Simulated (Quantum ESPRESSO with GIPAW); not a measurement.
# Solid-state NMR of KRb2ScF6 by GIPAW

Aim: the magnetic shielding of every site in KRb2ScF6.

Calculated with Quantum ESPRESSO with GIPAW 8.0dev (patched build); DFT, PBEsol, plane-wave PAW (pslibrary 1.0.0 recipes), scalar-relativistic, GIPAW; a patched development version of the program.

## Step 1: Starting point

It takes space group I4/m (No. 87, tetragonal). Conventional cell: a = 6.366 Å, b = 6.366 Å, c = 9.016 Å, α = 90.00°, β = 90.00°, γ = 90.00°. Nearest to Rb lie 12 F at 2.87 to 3.57 Å. Sc has 6 F at 2.01 to 2.02 Å nearest. Nearest to K lie 6 F at 2.50 to 2.59 Å. Nearest to F lie 1 Sc at 2.02 Å and 1 K at 2.59 Å and 4 Rb at 2.87 to 3.57 Å. Nearest to F lie 1 Sc at 2.01 Å and 1 K at 2.50 Å and 4 Rb at 3.19 Å. Farther neighbours and most contacts between anions are not listed.

The cell is an entry of the Crystallography Open Database; it need not be the form that is stable at ambient conditions.

This structure had its atoms relaxed beforehand (DFT, PBEsol, plane-wave PAW (pslibrary 1.0.0 recipes), Quantum ESPRESSO with GIPAW), starting from the database entry, since shieldings follow bond lengths closely.

## Step 2: Self-consistent run

First the ground state. The response equations take the occupied wavefunctions as exact, so conv_thr is set much tighter than for an energy. No empty states are asked for: the response is solved without them. The mesh has a spacing of 0.47 Å⁻¹ at most. The PAW files were made with ld1.x from the pslibrary 1.0.0 recipes, with GIPAW reconstruction switched on (the recipe of F slightly mended, as the packaged one fails to give a sound file).

Contents of scf.in:

```
&control
  calculation = 'scf'
  prefix = 'x'
  outdir = './tmp/'
  pseudo_dir = './'
/
&system
  ibrav = 0
  nat = 10
  ntyp = 4
  ecutwfc = 60
  ecutrho = 410
  nbnd = 40
/
&electrons
  conv_thr = 1.0d-10
  mixing_beta = 0.7
  electron_maxstep = 100
/
ATOMIC_SPECIES
  Rb 85.468 Rb.pbesol-spn-kjpaw_psl.1.0.0-gipaw.UPF
  Sc 44.956 Sc.pbesol-spn-kjpaw_psl.1.0.0-gipaw.UPF
  K 39.098 K.pbesol-spn-kjpaw_psl.1.0.0-gipaw.UPF
  F 18.998 F.pbesol-n-kjpaw_psl.1.0.0-gipaw.UPF
CELL_PARAMETERS angstrom
  -3.18300000 3.18300000 4.50800000
  3.18300000 -3.18300000 4.50800000
  3.18300000 3.18300000 -4.50800000
ATOMIC_POSITIONS crystal
  Rb 0.75000000 0.25000000 0.50000000
  Rb 0.25000000 0.75000000 0.50000000
  Sc 0.00000000 0.00000000 0.00000000
  K 0.50000000 0.50000000 -0.00000000
  F 0.83840793 0.27351096 0.11191890
  F 0.72648904 0.83840793 0.56489697
  F 0.16159207 0.72648904 0.88808110
  F 0.27351096 0.16159207 0.43510303
  F 0.77717997 0.77717997 0.00000000
  F 0.22282003 0.22282003 -0.00000000
K_POINTS automatic
  3 3 3 0 0 0
```

The run is started by

```
> mpirun -np 4 pw.x -nk 4 -in scf.in > scf.out
```

Output:

```text
using ibrav=0 with symmetry is DISCOURAGED, use correct ibrav instead

     bravais-lattice index     =            0
     lattice parameter (alat)  =      12.0388  a.u.
     unit-cell volume          =    1232.8600 (a.u.)^3
     number of atoms/cell      =           10
     number of atomic types    =            4
     number of electrons       =        80.00
     number of Kohn-Sham states=           40
     kinetic-energy cutoff     =      60.0000  Ry
     charge density cutoff     =     410.0000  Ry
     scf convergence threshold =      1.0E-10
     mixing beta               =       0.7000
     number of iterations used =            8  plain     mixing
     Exchange-correlation= SLA-PW-PSX-PSC
                           (   1   4  10   8   0   0   0)
[...]
Rb                9.00    85.46800     Rb( 1.00)
     Sc               11.00    44.95600     Sc( 1.00)
     K                 9.00    39.09800     K ( 1.00)
     F                 7.00    18.99800     F ( 1.00)

      8 Sym. Ops., with inversion, found
[...]
number of k points=     6
[...]
Dense  grid:   172711 G-vectors     FFT dimensions: (  80,  80,  80)

     Smooth grid:    77419 G-vectors     FFT dimensions: (  60,  60,  60)

     Check: negative core charge=   -0.000004

     Initial potential from superposition of free atoms

     starting charge      79.9348, renormalised to      80.0000
     Starting wfcs are   58 randomized atomic wfcs

     Self-consistent Calculation

     iteration #  1     ecut=    60.00 Ry     beta= 0.70
     Davidson diagonalization with overlap
     ethr =  1.00E-02,  avg # of iterations =  1.0

     total energy              =   -1092.18450608 Ry
     estimated scf accuracy    <       1.38671082 Ry

     iteration #  2     ecut=    60.00 Ry     beta= 0.70
     Davidson diagonalization with overlap
     ethr =  1.73E-03,  avg # of iterations =  5.0

     total energy              =   -1092.51056213 Ry
     estimated scf accuracy    <       2.09311858 Ry

     iteration #  3     ecut=    60.00 Ry     beta= 0.70
     Davidson diagonalization with overlap
     ethr =  1.73E-03,  avg # of iterations =  5.7

     total energy              =   -1092.89482111 Ry
     estimated scf accuracy    <       0.00828142 Ry

[...]
total energy              =   -1092.90883820 Ry
[...]
iteration # 11     ecut=    60.00 Ry     beta= 0.70
     Davidson diagonalization with overlap
     ethr =  2.28E-12,  avg # of iterations =  5.5

     total energy              =   -1092.90883820 Ry
     estimated scf accuracy    <          8.1E-10 Ry

     iteration # 12     ecut=    60.00 Ry     beta= 0.70
     Davidson diagonalization with overlap
     ethr =  1.02E-12,  avg # of iterations =  6.3

     End of self-consistent calculation
     [one-electron energies left out]

!    total energy              =   -1092.90883820 Ry
     total all-electron energy =    -15843.480524 Ry
     estimated scf accuracy    <          2.1E-11 Ry

     The total energy is the sum of the following terms:
     one-electron contribution =    -268.34285038 Ry
     hartree contribution      =     175.67900574 Ry
     xc contribution           =    -123.94963036 Ry
     ewald contribution        =    -342.61415091 Ry
     one-center paw contrib.   =    -533.68121228 Ry

     convergence has been achieved in  12 iterations
[...]
JOB DONE.
```

Elapsed: 41 s, on 4 MPI ranks of Arm Neoverse V2, shared host; peak memory 1.3 GiB; 2.7 min of CPU time.

It converged in 12 cycles to an estimated accuracy of 2e-11 Ry, on 6 irreducible k-points.

## Step 3: Shieldings

The job finds the current that a weak uniform field induces (applied as a long wave, q_gipaw) and the field that this current makes at each nucleus. On atoms with p or d valence electrons much of the paramagnetic part arises close to the nucleus, where the PAW partial waves rebuild the true states. pawproj makes the reconstruction use the PAW data sets' own projectors.

Contents of nmr.in:

```
&inputgipaw
  job = 'nmr'
  prefix = 'x'
  tmp_dir = './tmp/'
  restart_mode = 'from_scratch'
  verbosity = 'low'
  q_gipaw = 0.01
  spline_ps = .true.
  conv_threshold = 1.0d-11
  use_nmr_macroscopic_shape = .false.
  pawproj(1) = .true.
  pawproj(2) = .true.
  pawproj(3) = .true.
  pawproj(4) = .true.
/
```

The run is started by

```
> mpirun -np 4 gipaw.x -in nmr.in > nmr.out
```

Output:

```text
[banner, memory and clock lines left out]
[a note of our patched build left out]

     Parallelizing q-star over 1 images

     IMPORTANT: XC functional enforced from input :
     Exchange-correlation= PBESOL
                           (   1   4  10   8   0   0   0)
     Any further DFT definition will be discarded
     Please, verify this is what you really want

     Check: negative core charge=   -0.000004
[...]
projs nearly linearly dependent: l=0  n1,n2= 1, 2  s=  0.99580793
[...]
projs nearly linearly dependent: l=0  n1,n2= 1, 2  s=  0.99583929
[...]
alpha_pv=     90.5520 eV

     spline_ps is .false., expect some extrapolation errors

     q-space interpolation up to    72.00 Rydberg

     GIPAW job: nmr
     NMR macroscopic correction: no
[...]
Computing the magnetic susceptibility     isolve=0    ethr=  0.1000E-10
     Starting from scratch
     k-point #    1 of     6      pool #  1    cpu time:       2.1
[...]
End of magnetic susceptibility calculation

     f-sum rule (1st term):
           -75.5840         -0.0001         -0.0000
             0.0001        -75.5840          0.0000
            -0.0000          0.0000        -75.5727

     f-sum rule (2nd term):
            -2.7069          0.0001         -0.0000
            -0.0001         -2.7069         -0.0000
             0.0000          0.0000         -2.7180

     f-sum rule (should be   -78.2737):
           -78.2909         -0.0000         -0.0000
             0.0000        -78.2909          0.0000
            -0.0000          0.0000        -78.2907

[... susceptibilities left out ...]
     Contributions to the NMR chemical shifts: -------------------------------

     Macroscopic shape contribution in ppm:                    0.00
             0.0000          0.0000          0.0000
             0.0000          0.0000          0.0000
             0.0000          0.0000          0.0000

     Core contribution in ppm:

     Atom  1  Rb  pos: (  0.000000  0.499636  0.353811)  core sigma:        3326.77
     Atom  2  Rb  pos: (  0.499636 -0.000000  0.353811)  core sigma:        3326.77
     Atom  3  Sc  pos: (  0.000000  0.000000  0.000000)  core sigma:        1336.06
     Atom  4  K   pos: (  0.000000  0.000000  0.707621)  core sigma:        1192.38
     Atom  5  F   pos: ( -0.226324  0.338162  0.707621)  core sigma:         305.83
     Atom  6  F   pos: (  0.338162  0.226324  0.707621)  core sigma:         305.83
     Atom  7  F   pos: (  0.725960  0.161474  0.000000)  core sigma:         305.83
     Atom  8  F   pos: (  0.161474  0.273312 -0.000000)  core sigma:         305.83
     Atom  9  F   pos: (  0.000000 -0.000000  1.099898)  core sigma:         305.83
     Atom 10  F   pos: ( -0.000000  0.000000  0.315344)  core sigma:         305.83

     Bare contribution in ppm:

     Atom  1  Rb  pos: (  0.000000  0.499636  0.353811)  bare sigma:         112.32
[...]
Atom  2  Rb  pos: (  0.499636 -0.000000  0.353811)  bare sigma:         112.32
[...]
Atom  3  Sc  pos: (  0.000000  0.000000  0.000000)  bare sigma:           4.89
[...]
Atom  4  K   pos: (  0.000000  0.000000  0.707621)  bare sigma:         118.75
[...]
Atom  5  F   pos: ( -0.226324  0.338162  0.707621)  bare sigma:          64.46
[...]
Atom  6  F   pos: (  0.338162  0.226324  0.707621)  bare sigma:          64.46
[...]
Atom  7  F   pos: (  0.725960  0.161474  0.000000)  bare sigma:          64.46
[...]
Atom  8  F   pos: (  0.161474  0.273312 -0.000000)  bare sigma:          64.46
[...]
Atom  9  F   pos: (  0.000000 -0.000000  1.099898)  bare sigma:          65.25
[...]
Atom 10  F   pos: ( -0.000000  0.000000  0.315344)  bare sigma:          65.25
[...]
Diamagnetic contribution in ppm:

     Atom  1  Rb  pos: (  0.000000  0.499636  0.353811)  dia sigma:         -15.98
[...]
Atom  2  Rb  pos: (  0.499636 -0.000000  0.353811)  dia sigma:         -15.98
[...]
Atom  3  Sc  pos: (  0.000000  0.000000  0.000000)  dia sigma:          -9.52
[...]
Atom  4  K   pos: (  0.000000  0.000000  0.707621)  dia sigma:          -3.51
[...]
Atom  5  F   pos: ( -0.226324  0.338162  0.707621)  dia sigma:          43.05
[...]
Atom  6  F   pos: (  0.338162  0.226324  0.707621)  dia sigma:          43.05
[...]
Atom  7  F   pos: (  0.725960  0.161474  0.000000)  dia sigma:          43.05
[...]
Atom  8  F   pos: (  0.161474  0.273312 -0.000000)  dia sigma:          43.05
[...]
Atom  9  F   pos: (  0.000000 -0.000000  1.099898)  dia sigma:          43.05
[...]
Atom 10  F   pos: ( -0.000000  0.000000  0.315344)  dia sigma:          43.05
[...]
Paramagnetic contribution in ppm:

     Atom  1  Rb  pos: (  0.000000  0.499636  0.353811)  para sigma:        -951.86
[...]
Atom  2  Rb  pos: (  0.499636 -0.000000  0.353811)  para sigma:        -951.86
[...]
Atom  3  Sc  pos: (  0.000000  0.000000  0.000000)  para sigma:        -188.69
[...]
Atom  4  K   pos: (  0.000000  0.000000  0.707621)  para sigma:        -233.36
[...]
Atom  5  F   pos: ( -0.226324  0.338162  0.707621)  para sigma:          63.49
[...]
Atom  6  F   pos: (  0.338162  0.226324  0.707621)  para sigma:          63.49
[...]
Atom  7  F   pos: (  0.725960  0.161474  0.000000)  para sigma:          63.49
[...]
Atom  8  F   pos: (  0.161474  0.273312 -0.000000)  para sigma:          63.49
[...]
Atom  9  F   pos: (  0.000000 -0.000000  1.099898)  para sigma:          67.34
[...]
Atom 10  F   pos: ( -0.000000  0.000000  0.315344)  para sigma:          67.34
[...]
Paramagnetic US occ-occ contribution in ppm:

     Atom  1  Rb  pos: (  0.000000  0.499636  0.353811)  para_oo sigma:          -2.45
[...]
Atom  2  Rb  pos: (  0.499636 -0.000000  0.353811)  para_oo sigma:          -2.45
[...]
Atom  3  Sc  pos: (  0.000000  0.000000  0.000000)  para_oo sigma:          -6.95
[...]
Atom  4  K   pos: (  0.000000  0.000000  0.707621)  para_oo sigma:          -2.34
[...]
Atom  5  F   pos: ( -0.226324  0.338162  0.707621)  para_oo sigma:           2.52
[...]
Atom  6  F   pos: (  0.338162  0.226324  0.707621)  para_oo sigma:           2.52
[...]
Atom  7  F   pos: (  0.725960  0.161474  0.000000)  para_oo sigma:           2.52
[...]
Atom  8  F   pos: (  0.161474  0.273312 -0.000000)  para_oo sigma:           2.52
[...]
Atom  9  F   pos: (  0.000000 -0.000000  1.099898)  para_oo sigma:           2.66
[...]
Atom 10  F   pos: ( -0.000000  0.000000  0.315344)  para_oo sigma:           2.66
[...]
Paramagnetic US L_R Q_R contribution in ppm:

     Atom  1  Rb  pos: (  0.000000  0.499636  0.353811)  para_lq sigma:         719.97
[...]
Atom  2  Rb  pos: (  0.499636 -0.000000  0.353811)  para_lq sigma:         719.97
[...]
Atom  3  Sc  pos: (  0.000000  0.000000  0.000000)  para_lq sigma:        -388.37
[...]
Atom  4  K   pos: (  0.000000  0.000000  0.707621)  para_lq sigma:         100.52
[...]
Atom  5  F   pos: ( -0.226324  0.338162  0.707621)  para_lq sigma:        -321.30
[...]
Atom  6  F   pos: (  0.338162  0.226324  0.707621)  para_lq sigma:        -321.30
[...]
Atom  7  F   pos: (  0.725960  0.161474  0.000000)  para_lq sigma:        -321.30
[...]
Atom  8  F   pos: (  0.161474  0.273312 -0.000000)  para_lq sigma:        -321.30
[...]
Atom  9  F   pos: (  0.000000 -0.000000  1.099898)  para_lq sigma:        -321.74
[...]
Atom 10  F   pos: ( -0.000000  0.000000  0.315344)  para_lq sigma:        -321.74
[...]
Total NMR chemical shifts in ppm: ---------------------------------------
     (adopting the Simpson convention for anisotropy and asymmetry)-----------

     Atom  1  Rb  pos: (  0.000000  0.499636  0.353811)  Total sigma:        3188.77
          3176.6773          6.6309          0.0000
            -6.6309       3176.6773          0.0000
            -0.0000         -0.0000       3212.9516

     Rb      1    anisotropy:     36.27    eta:    0.0000
[...]
Atom  2  Rb  pos: (  0.499636 -0.000000  0.353811)  Total sigma:        3188.77
[... its tensor is left out ...]
     Atom  3  Sc  pos: (  0.000000  0.000000  0.000000)  Total sigma:         747.41
           745.4889          0.0616         -0.0000
            -0.0616        745.4889         -0.0000
             0.0000          0.0000        751.2441

     Sc      3    anisotropy:      5.76    eta:    0.0000
[...]
Atom  4  K   pos: (  0.000000  0.000000  0.707621)  Total sigma:        1172.45
          1167.0550         -2.0979          0.0000
             2.0979       1167.0550          0.0000
             0.0000          0.0000       1183.2257

     K       4    anisotropy:     16.17    eta:    0.0000
[...]
Atom  5  F   pos: ( -0.226324  0.338162  0.707621)  Total sigma:         158.05
           246.8981       -107.5500         -0.0000
          -109.9205        146.0209         -0.0000
            -0.0000          0.0000         81.2290

     F       5    anisotropy:    237.41    eta:    0.0293
[...]
Atom  6  F   pos: (  0.338162  0.226324  0.707621)  Total sigma:         158.05
[... its tensor is left out ...]
     Atom  7  F   pos: (  0.725960  0.161474  0.000000)  Total sigma:         158.05
[... its tensor is left out ...]
     Atom  8  F   pos: (  0.161474  0.273312 -0.000000)  Total sigma:         158.05
[... its tensor is left out ...]
     Atom  9  F   pos: (  0.000000 -0.000000  1.099898)  Total sigma:         162.39
            72.5668         -1.8416         -0.0000
             1.8416         72.5668          0.0000
            -0.0000         -0.0000        342.0366

     F       9    anisotropy:    269.47    eta:    0.0000
[...]
Atom 10  F   pos: ( -0.000000  0.000000  0.315344)  Total sigma:         162.39
[... its tensor is left out ...]
```

Run time: 6.5 min. Hardware: 4 MPI ranks; peak memory 0.78 GiB.

(Part 1 of 2 ends here.)

[Banner, clock, file and message-heading lines were taken out of the pw.x and gipaw.x logs.]

[Logs are printed without paths, hosts, clocks, repeated set-up lines and the standing remarks that a program may print on its own settings, such as how far it seeks lower states.]

[Hosts, paths, dates, database ids (printed as entryN), source tags and the programs' standing remarks are cut or masked in the printed files.]

[Where no reference line passes its bar on scatter, no shift is given, so a measured shift of this compound may stand uncompared.]
